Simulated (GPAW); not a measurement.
```
! title: CsI (Pm-3m): G0W0 with GPAW, start to end
! method: DFT, LDA, plane waves, PAW (and 1 further level or step)
! program: GPAW 26.7.0
! settings of one run: cutoff 450 eV, GPAW PAW setups 1.2.1 data release, 4×4×4 k-mesh, nbands 510
! cost: 4 runs, 8 min in all on 4 MPI ranks of Intel Xeon 6975P-C (Granite Rapids), shared host (the runs of this entry)
! notes: The cell and positions come from the Crystallography Open Database and are kept as given unless a step says otherwise. Limits: no spin-orbit coupling. Bands and cutoff are finite, so the gap is not at the basis limit. The miss can reach some tenths of an eV and take either sign; the mesh is an error of its own.
! LDA gap: 3.53 eV, indirect
! G0W0 gap on the mesh: 5.68 eV
! GW settings: 4×4×4 mesh, 500 bands, screening to 175 eV, Godby-Needs plasmon pole
! known limits: not at the basis limit; no spin-orbit coupling
CELL_PARAMETERS angstrom
4.56670 0.00000 0.00000
0.00000 4.56670 0.00000
0.00000 0.00000 4.56670
ATOMIC_POSITIONS crystal
Cs 0.00000 0.00000 0.00000
I 0.50000 0.50000 0.50000
```

[Paths, hosts, dates, memory and timing lines, banners, echoed tables and standing remarks are left out of the program output.]

[Logs are printed without paths, hosts, clocks, repeated set-up lines and the standing remarks that a program may print on its own settings, such as how far it seeks lower states.]

[Runs of the session that timed out or met a known fault of the program may be left out.]

[Hosts, paths, dates, database ids (printed as entryN), source tags and the programs' standing remarks are cut or masked in the printed files.]
